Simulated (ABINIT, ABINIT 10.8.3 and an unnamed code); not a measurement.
# BaTiO3 (P4mm): one GW calculation in two programs

Wanted: a cross-check of GW on BaTiO3 (P4mm) between programs and kinds of potentials.

Main program and level: ABINIT 10.8.3 and the unnamed code; PBE and many-body steps on it, plane waves.

The database entry behind the starting cell differs from later determinations by our own check (c/a about 0.6 % short), so it need not match the best structure at ambient conditions.

## 1. The starting structure

Symmetry: P4mm, No. 99, tetragonal system. Conventional cell: a = 4.000 Å, b = 4.000 Å, c = 4.018 Å, α = 90.00°, β = 90.00°, γ = 90.00°. Ba has 12 O at 2.79 to 2.88 Å nearest. Nearest to Ti lie 6 O at 1.89 to 2.13 Å. O has 2 Ti at 1.89 to 2.13 Å and 4 Ba at 2.83 Å nearest. Nearest to O lie 2 Ti at 2.00 Å and 4 Ba at 2.79 to 2.88 Å. Farther neighbours and most contacts between anions are not listed.

Structure file:

```cif
data_structure
_symmetry_space_group_name_H-M 'P 1'
_symmetry_Int_Tables_number 1
_cell_length_a 3.9998
_cell_length_b 3.9998
_cell_length_c 4.0180
_cell_angle_alpha 90.000
_cell_angle_beta 90.000
_cell_angle_gamma 90.000
_cell_volume 64.28
loop_
_atom_site_label
_atom_site_type_symbol
_atom_site_fract_x
_atom_site_fract_y
_atom_site_fract_z
_atom_site_occupancy
Ba1 Ba 0.00000 0.00000 0.00000 1
Ti2 Ti 0.50000 0.50000 0.49000 1
O3 O 0.50000 0.50000 0.01900 1
O4 O 0.50000 0.00000 0.51700 1
O5 O 0.00000 0.50000 0.51700 1
```

The cell and positions come from the Crystallography Open Database and are kept as given unless a step says otherwise. Spin-orbit coupling is left out unless a step names it.

## 2. Empty states on the mesh, 4×4×4 mesh, 440 bands

This step: ABINIT 10.8.3; DFT, PBE, plane waves, norm-conserving pseudopotentials.

The sums over transitions need many empty states on a uniform mesh; this step solves for them.

run.abi

```
acell 3*1.0 Angstrom
rprim 
  3.999800000000 0.000000000000 0.000000000000
  0.000000000000 3.999800000000 0.000000000000
  0.000000000000 0.000000000000 4.018000000000
ntypat 3
znucl 56 22 8
natom 5
typat 1 2 3 3 3
xred 
  0.000000000000 0.000000000000 0.000000000000
  0.500000000000 0.500000000000 0.490000000000
  0.500000000000 0.500000000000 0.019000000000
  0.500000000000 0.000000000000 0.517000000000
  0.000000000000 0.500000000000 0.517000000000
pp_dirpath "pseudos"
pseudos "Ba.upf, Ti.upf, O.upf"
ecut 38
ngkpt 4 4 4
nshiftk 1
shiftk 0 0 0
kptopt 1
chksymbreak 0
irdden 1
istwfk *1
nband 440
prtvol 0
optdriver 6
gwr_task "HDIAGO"
paral_kgb 0
occopt 1
indata_prefix "in"
outdata_prefix "out"
tmpdata_prefix "tmp"
```

On the command line:

```bash
> OMP_NUM_THREADS=1 mpirun -n 16 abinit run.abi > log
```

The program printed:

```text
.Version 10.8.3 of ABINIT. v10.8.2 released Aug 2026.

 Symmetries : space group P4 m m (# 99); Bravais tP (primitive tetrag.)
[... echo of the input left out ...]
== DATASET  1 ==================================================================
-   mpi_nproc: 16, omp_nthreads: 1 (-1 if OMP is not activated)

--- !DatasetInfo
iteration_state: {dtset: 1, }
dimensions: {natom: 5, nkpt: 18, mband: 440, nsppol: 1, nspinor: 1, nspden: 1, mpw: 4929, }
cutoff_energies: {ecut:  38.0, pawecutdg:  -1.0, }
[...]
Indirect band gap semiconductor
 Fundamental gap:     1.826 (eV)
   VBM:     6.633 (eV) at k: [ 5.0000E-01,  5.0000E-01,  5.0000E-01]
   CBM:     8.459 (eV) at k: [ 0.0000E+00,  0.0000E+00,  0.0000E+00]
 Direct gap:         2.106 (eV) at k: [ 0.0000E+00,  0.0000E+00,  0.0000E+00]

== END DATASET(S) ==============================================================
================================================================================

 -outvars: echo values of variables after computation  --------
           etotal      0.0000000000E+00
            nband         440
             nkpt          18
          spgroup          99
 [... the other variables as echoed above ...]

 Calculation completed.
```

Elapsed: 7.3 min, on 16 MPI ranks of Arm Neoverse N1, shared host; peak memory 21 GiB; 1.9 h of CPU time.

Numbers from this step:

```yaml
gap: 1.826 eV
k_of_the_valence_top: 0.5, 0.5, 0.5
k_of_the_conduction_bottom: 0, 0, 0
least_direct_gap: 2.106 eV
k_points_computed: 18
lowest_point_of_the_top_converged_band_above_the_valence_top: 184.4447 eV
```

On this mesh the gap is 1.826 eV.

The density comes from a self-consistent run that is not shown.

## 3. Screening, 4×4×4 mesh, 188 bands, screening to 176.9 eV

The RPA dielectric matrix is built and inverted for each q.

This step: RPA screening on PBE, plane waves, norm-conserving pseudopotentials.

run.abi, as its differences from that of step 2:

```diff
@@ -23,10 +23,11 @@
 chksymbreak 0
-irdden 1
 istwfk *1
-nband 440
-prtvol 0
-optdriver 6
-gwr_task "HDIAGO"
-paral_kgb 0
 occopt 1
+irdwfk 1
+optdriver 3
+nband 188
+ecuteps 6.5
+inclvkb 2
+awtr 1
+symchi 1
 indata_prefix "in"
```

The program printed:

```text
.Version 10.8.3 of ABINIT. v10.8.2 released Aug 2026.

 Symmetries : space group P4 m m (# 99); Bravais tP (primitive tetrag.)
[... echo of the input left out ...]
== DATASET  1 ==================================================================
-   mpi_nproc: 16, omp_nthreads: 1 (-1 if OMP is not activated)

--- !DatasetInfo
iteration_state: {dtset: 1, }
dimensions: {natom: 5, nkpt: 18, mband: 188, nsppol: 1, nspinor: 1, nspden: 1, mpw: 4929, }
cutoff_energies: {ecut:  38.0, pawecutdg:  -1.0, }
electrons: {nelect:   4.00000000E+01, charge:   0.00000000E+00, occopt:   1.00000000E+00, tsmear:   1.00000000E-02, }

 SCREENING: Calculation of the susceptibility and dielectric matrices

 Based on a program developped by R.W. Godby, V. Olevano, G. Onida, and L. Reining.
 Incorporated in ABINIT by V. Olevano, G.-M. Rignanese, and M. Torrent.
.Using double precision arithmetic ; gwpc =  8

[... cell and pseudopotentials left out ...]
--------------------------------------------------------------------------------

 ==== K-mesh for the wavefunctions ====
 Number of points in the irreducible wedge :    18
[... list of points left out ...]
 Together with  8 symmetry operations and time-reversal symmetry
 yields    64 points in the full Brillouin Zone.

 ==== Q-mesh for the screening function ====
 Number of points in the irreducible wedge :    18
[... list of points left out ...]
 Together with  8 symmetry operations and time-reversal symmetry
 yields    64 points in the full Brillouin Zone.

 setmesh: FFT mesh size selected  =    30x   30x   30
          total number of points  =        27000

 vcoul_init : cutoff-mode = AUXILIARY_FUNCTION
 q-points for optical limit:   1
     1)      0.000010    0.000020    0.000030

- screening: taking advantage of time-reversal symmetry
- Maximum band index for partially occupied states nbvw = 20
- Remaining bands to be divided among processors   nbcw = 168
- Number of bands treated by each node ~10

 Number of electrons calculated from density =   40.0000; Expected =   40.0000
 average of density, n =  0.092210
 r_s =    1.3731
 omega_plasma =   29.2917 [eV]

 calculating chi0 at frequencies [eV] :
  1    0.000000E+00    0.000000E+00
  2    0.000000E+00    2.929166E+01

--------------------------------------------------------------------------------
  q-point number  1        q = ( 0.000000, 0.000000, 0.000000) [r.l.u.]
--------------------------------------------------------------------------------
[... chi0 elements left out ...]
 For q-point:  0.000010 0.000020 0.000030
  dielectric constant =   6.1776
  dielectric constant without local fields =   6.7445

  Average fulfillment of the sum rule on Im[epsilon] for q-point    1 :     75.14  [%]
[... wings left out ...]
  q-point number  2        q = ( 0.250000, 0.000000, 0.000000) [r.l.u.]
--------------------------------------------------------------------------------
[... chi0 elements left out ...]
  Average fulfillment of the sum rule on Im[epsilon] for q-point    2 :     84.01  [%]

 [... 16 further q-points ...]
```

Wall time 6.2 min (16 MPI ranks); peak memory 5.9 GiB.

Numbers from this step:

| Property | Result |
| --- | --- |
| ε∞ with local fields, on this mesh, along the program's q direction | 6.178 |
| the same without local fields | 6.745 |
| plasma frequency | 29.29 eV |
| plane waves in the screening matrix | 341 |

Local fields lower ε∞ by 8 %. On a Γ-centred mesh this coarse the value itself is usually too large, while a short band sum pulls it down.

## 4. ABINIT, norm-conserving, Godby-Needs plasmon pole

The self-energy is evaluated for the states that the input lists, and the levels follow from it, in one-shot runs by the linearised quasiparticle equation.

This step: G0W0 on PBE, plane waves, norm-conserving pseudopotentials.

run.abi, as its differences from that of step 3:

```diff
@@ -26,8 +26,17 @@
 irdwfk 1
-optdriver 3
+optdriver 4
 nband 188
+gwcalctyp 0
+ecutsigx 38
+symsigma 1
+nkptgw 2
+kptgw 
+  0.5000000000 0.5000000000 0.5000000000
+  0.0000000000 0.0000000000 0.0000000000
+bdgw 
+  18 23
+  19 23
 ecuteps 6.5
-inclvkb 2
-awtr 1
-symchi 1
+irdscr 1
+ppmodel 1
 indata_prefix "in"
```

The program printed:

```text
.Version 10.8.3 of ABINIT. v10.8.2 released Aug 2026.

 Symmetries : space group P4 m m (# 99); Bravais tP (primitive tetrag.)
[... echo of the input left out ...]
== DATASET  1 ==================================================================
-   mpi_nproc: 16, omp_nthreads: 1 (-1 if OMP is not activated)

--- !DatasetInfo
iteration_state: {dtset: 1, }
dimensions: {natom: 5, nkpt: 18, mband: 188, nsppol: 1, nspinor: 1, nspden: 1, mpw: 4929, }
cutoff_energies: {ecut:  38.0, pawecutdg:  -1.0, }
electrons: {nelect:   4.00000000E+01, charge:   0.00000000E+00, occopt:   1.00000000E+00, tsmear:   1.00000000E-02, }

 SIGMA: Calculation of the GW corrections

 Based on a program developped by R.W. Godby, V. Olevano, G. Onida, and L. Reining.
 Incorporated in ABINIT by V. Olevano, G.-M. Rignanese, and M. Torrent.
.Using double precision arithmetic ; gwpc =  8

[... cell and pseudopotentials left out ...]
--------------------------------------------------------------------------------

 ==== K-mesh for the wavefunctions ====
 Number of points in the irreducible wedge :    18
[... list of points left out ...]
 Together with  8 symmetry operations and time-reversal symmetry
 yields    64 points in the full Brillouin Zone.

 ==== Q-mesh for screening function ====
 Number of points in the irreducible wedge :    18
[... list of points left out ...]
 Together with  8 symmetry operations and time-reversal symmetry
 yields    64 points in the full Brillouin Zone.

 vcoul_init : cutoff-mode = AUXILIARY_FUNCTION
 q-points for optical limit:   1
     1)      0.000010    0.000020    0.000030
 setmesh: FFT mesh size selected  =    45x   45x   45
          total number of points  =        91125

 Number of electrons calculated from density =   40.0000; Expected =   40.0000
 average of density, n =  0.092210
 r_s =    1.3731
 omega_plasma =   29.2917 [eV]

 === KS Band Gaps ===
  >>>> For spin  1
   Minimum direct gap =   2.1061 [eV], located at k-point      :   0.0000  0.0000  0.0000
   Fundamental gap    =   1.8259 [eV], Top of valence bands at :   0.5000  0.5000  0.5000
                                       Bottom of conduction at :   0.0000  0.0000  0.0000
 SIGMA fundamental parameters:
 PLASMON POLE MODEL  1
 number of plane-waves for SigmaX                 4929
 number of plane-waves for SigmaC and W            341
 number of plane-waves for wavefunctions          4929
 number of bands                                   188
 number of independent spin polarizations            1
 number of spinorial components                      1
 number of k-points in IBZ                          18
 number of q-points in IBZ                          18
 number of symmetry operations                       8
 number of k-points in BZ                           64
 number of q-points in BZ                           64
 number of frequencies for dSigma/dE                 9
 frequency step for dSigma/dE [eV]                0.25
 number of omega for Sigma on real axis              0
 max omega for Sigma on real axis  [eV]           0.00
 zcut for avoiding poles [eV]                     0.10

 EPSILON^-1 parameters (SCR file):
 dimension of the eps^-1 matrix on file            341
 dimension of the eps^-1 matrix used               341
 number of plane-waves for wavefunctions          4929
 number of bands                                   188
 number of q-points in IBZ                          18
 number of frequencies                               2
 number of real frequencies                          1
 number of imag frequencies                          1

 matrix elements of self-energy operator (all in [eV])

 Perturbative Calculation

--- !SelfEnergy_ee
iteration_state: {dtset: 1, }
kpoint     : [   0.500,    0.500,    0.500, ]
spin       : 1
KS_gap     :    4.212
QP_gap     :    5.995
Delta_QP_KS:    1.784
data: !SigmaeeData |
     Band     E0 <VxcDFT>   SigX SigC(E0)      Z dSigC/dE  Sig(E)    E-E0       E
       18   6.549 -19.970 -25.000   4.879   0.762  -0.313 -20.085  -0.115   6.433
       19   6.549 -19.970 -25.000   4.879   0.762  -0.313 -20.085  -0.115   6.433
       20   6.633 -19.991 -25.032   4.912   0.761  -0.314 -20.090  -0.099   6.534
       21  10.844 -21.880 -13.200  -6.422   0.746  -0.340 -20.195   1.685  12.529
       22  10.844 -21.880 -13.200  -6.422   0.746  -0.340 -20.195   1.685  12.529
       23  10.845 -21.881 -13.129  -6.475   0.745  -0.342 -20.184   1.697  12.542

--- !SelfEnergy_ee
iteration_state: {dtset: 1, }
kpoint     : [   0.000,    0.000,    0.000, ]
spin       : 1
KS_gap     :    2.106
QP_gap     :    3.566
Delta_QP_KS:    1.460
data: !SigmaeeData |
     Band     E0 <VxcDFT>   SigX SigC(E0)      Z dSigC/dE  Sig(E)    E-E0       E
       19   6.353 -20.076 -24.606   4.380   0.768  -0.303 -20.191  -0.115   6.238
       20   6.353 -20.076 -24.606   4.380   0.768  -0.303 -20.191  -0.115   6.238
       21   8.459 -18.809 -11.399  -5.678   0.776  -0.288 -17.464   1.345   9.804
       22   8.671 -19.000 -11.886  -5.367   0.775  -0.291 -17.646   1.354  10.024
       23   8.671 -19.000 -11.886  -5.367   0.775  -0.291 -17.646   1.354  10.024

== END DATASET(S) ==============================================================
================================================================================

 -outvars: echo values of variables after computation  --------
           etotal      0.0000000000E+00
            nband         188
             nkpt          18
          spgroup          99
 [... the other variables as echoed above ...]

 Calculation completed.
```

Elapsed: 32 s, on 16 MPI ranks; peak memory 5 GiB.

This step gave:

```
G0W0 gap on the points computed              : 3.270 eV
starting gap on the mesh                     : 1.826 eV
k of the valence top                         : 0.5, 0.5, 0.5
k of the conduction bottom                   : 0, 0, 0
Z at the valence top                         : 0.761
Z at the conduction bottom                   : 0.776
least direct G0W0 gap on the computed points : 3.566 eV
```

The gap on the mesh goes from 1.83 eV to 3.27 eV, a correction of +1.44 eV.

## 5. Screening, 4×4×4 mesh, 188 bands, screening to 176.9 eV

This step: RPA screening on PBE, plane waves, norm-conserving pseudopotentials.

run.abi, as its differences from that of step 4:

```diff
@@ -26,17 +26,14 @@
 irdwfk 1
-optdriver 4
+optdriver 3
 nband 188
-gwcalctyp 0
-ecutsigx 38
-symsigma 1
-nkptgw 2
-kptgw 
-  0.5000000000 0.5000000000 0.5000000000
-  0.0000000000 0.0000000000 0.0000000000
-bdgw 
-  18 23
-  19 23
 ecuteps 6.5
-irdscr 1
-ppmodel 1
+inclvkb 2
+awtr 1
+symchi 1
+gwcalctyp 2
+nfreqre 16
+freqremax 40 eV
+nfreqim 8
+spmeth 1
+nomegasf 120
 indata_prefix "in"
```

The program printed:

```text
.Version 10.8.3 of ABINIT. v10.8.2 released Aug 2026.

 Symmetries : space group P4 m m (# 99); Bravais tP (primitive tetrag.)
[... echo of the input left out ...]
== DATASET  1 ==================================================================
-   mpi_nproc: 16, omp_nthreads: 1 (-1 if OMP is not activated)

--- !DatasetInfo
iteration_state: {dtset: 1, }
dimensions: {natom: 5, nkpt: 18, mband: 188, nsppol: 1, nspinor: 1, nspden: 1, mpw: 4929, }
cutoff_energies: {ecut:  38.0, pawecutdg:  -1.0, }
electrons: {nelect:   4.00000000E+01, charge:   0.00000000E+00, occopt:   1.00000000E+00, tsmear:   1.00000000E-02, }

 SCREENING: Calculation of the susceptibility and dielectric matrices

 Based on a program developped by R.W. Godby, V. Olevano, G. Onida, and L. Reining.
 Incorporated in ABINIT by V. Olevano, G.-M. Rignanese, and M. Torrent.
.Using double precision arithmetic ; gwpc =  8

[... cell and pseudopotentials left out ...]
--------------------------------------------------------------------------------

 ==== K-mesh for the wavefunctions ====
 Number of points in the irreducible wedge :    18
[... list of points left out ...]
 Together with  8 symmetry operations and time-reversal symmetry
 yields    64 points in the full Brillouin Zone.

 ==== Q-mesh for the screening function ====
 Number of points in the irreducible wedge :    18
[... list of points left out ...]
 Together with  8 symmetry operations and time-reversal symmetry
 yields    64 points in the full Brillouin Zone.

 setmesh: FFT mesh size selected  =    30x   30x   30
          total number of points  =        27000

 vcoul_init : cutoff-mode = AUXILIARY_FUNCTION
 q-points for optical limit:   1
     1)      0.000010    0.000020    0.000030

- screening: taking advantage of time-reversal symmetry
- Maximum band index for partially occupied states nbvw = 20
- Remaining bands to be divided among processors   nbcw = 168
- Number of bands treated by each node ~10

 Number of electrons calculated from density =   40.0000; Expected =   40.0000
 average of density, n =  0.092210
 r_s =    1.3731
 omega_plasma =   29.2917 [eV]

 calculating chi0 at frequencies [eV] :
  1    0.000000E+00    0.000000E+00
  2    2.666667E+00    0.000000E+00
  3    5.333333E+00    0.000000E+00
[...]
23    0.000000E+00    7.460077E+01
 24    0.000000E+00    1.050387E+02

--------------------------------------------------------------------------------
  q-point number  1        q = ( 0.000000, 0.000000, 0.000000) [r.l.u.]
--------------------------------------------------------------------------------
[... chi0 elements left out ...]
  [... further frequencies ...]

 No. of calculated frequencies >  15, stop printing
 For q-point:  0.000010 0.000020 0.000030
  dielectric constant =   6.3336
  dielectric constant without local fields =   6.9219

  Average fulfillment of the sum rule on Im[epsilon] for q-point    1 :     75.14  [%]
[... wings left out ...]
  q-point number  2        q = ( 0.250000, 0.000000, 0.000000) [r.l.u.]
--------------------------------------------------------------------------------
[... chi0 elements left out ...]
  [... further frequencies ...]

 No. of calculated frequencies >  15, stop printing
  Average fulfillment of the sum rule on Im[epsilon] for q-point    2 :     84.02  [%]

 [... 16 further q-points ...]
```

Run time: 7.9 min. Hardware: 16 MPI ranks; peak memory 8 GiB.

Numbers from this step:

| Item | Value |
| --- | --- |
| ε∞ with local fields, on this mesh, along the program's q direction | 6.334 |
| the same without local fields | 6.922 |
| plasma frequency | 29.29 eV |
| plane waves in the screening matrix | 341 |

[end of part 1 of 3]

[Paths, hosts, dates, memory and timing lines, banners, echoed tables and standing remarks are left out of the program output.]

[Logs are printed without paths, hosts, clocks, repeated set-up lines and the standing remarks that a program may print on its own settings, such as how far it seeks lower states.]

[Runs of the session that timed out or met a known fault of the program may be left out.]

[Hosts, paths, dates, database ids (printed as entryN), source tags and the programs' standing remarks are cut or masked in the printed files.]

[G0W0 gaps are taken among the corrected bands and points alone; a level outside them can change the order at an edge.]

[Where the unnamed code stands beside ABINIT at settings called matched, ABINIT's density can come from a denser mesh and the files from another edition; pairs whose starting gaps differed by over 0.03 eV were left out, so agreement reads better than it is.]
